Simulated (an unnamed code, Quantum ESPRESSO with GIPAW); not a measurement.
# SiO2 (Cristobalite): reducing one 29Si shielding tensor by hand

A GIPAW calculation (PBEsol, plane-wave PAW, Quantum ESPRESSO with GIPAW in a patched development version; no macroscopic shape term) gives this shielding tensor, in ppm and Cartesian axes, for one Si site of SiO2 (Cristobalite) (atom 1; SiO4, Q4; site symmetry 2):

```
    431.48        1.33       -9.83
      1.33      431.48       -9.83
     11.20       11.20      423.08
```

The cell is the P4_12_12 form of a database entry, atoms relaxed, static and at 0 K.

**Task.** Find the isotropic shielding, the principal values, span and skew, and the reduced anisotropy and asymmetry.

1. The isotropic value is a third of the trace: (431.48 + 431.48 + 423.08) / 3 = 428.7 ppm.

2. Line positions depend to first order on the symmetric part alone, (σ + σᵀ)/2. The antisymmetric part, at most 10.5 ppm here, drops out. Less the isotropic value, the symmetric part is

```
      2.80        1.33        0.68
      1.33        2.80        0.68
      0.68        0.68       -5.60
```

3. For this traceless matrix D, let p = tr(D²)/6 = 8.742 and q = det(D)/2 = -17.69. With φ = arccos(q / p^(3/2)) / 3 = 44.39°, the eigenvalues are 2√p cos(φ + 120°·m): 4.2, 1.5 and -5.7. So σ11 = 423.0, σ22 = 430.1 and σ33 = 432.9 ppm.

4. Span Ω = σ33 − σ11 = 9.9 ppm. Skew κ = 3(σ_iso − σ22)/Ω = -0.44.

5. In the Haeberlen order, zz is the value farthest from σ_iso (423.0), yy the nearest (430.1). The reduced anisotropy is σ_zz − σ_iso = -5.7 ppm and η = (σ_yy − σ_xx)/(σ_zz − σ_iso) = 0.48.

6. From the shielding alone, a static powder pattern of a rigid site is 9.9 ppm wide, with its peak 2.8 ppm from the most shielded edge.

Wall times in the study that this comes from, which may hold more runs than are used here (PBEsol, SiO2, 12 atoms, k-mesh 4×4×3, cutoff 55 Ry), all on 4 MPI ranks of Arm Neoverse V1, shared host:

| program | run | wall time |
| --- | --- | --- |
| Quantum ESPRESSO's pw.x | SCF | 2.2 min |
| Quantum ESPRESSO's gipaw.x | NMR shieldings | 4.8 min |

Each time is that of one step. Some steps read the files of earlier runs, which need not all be listed here.

[Banner, clock, file and message-heading lines were taken out of the pw.x and gipaw.x logs.]

[Logs are printed without paths, hosts, clocks, repeated set-up lines and the standing remarks that a program may print on its own settings, such as how far it seeks lower states.]

[Hosts, paths, dates, database ids (printed as entryN), source tags and the programs' standing remarks are cut or masked in the printed files.]

[This study's Quantum ESPRESSO runs used a patched development version (8.0dev).]
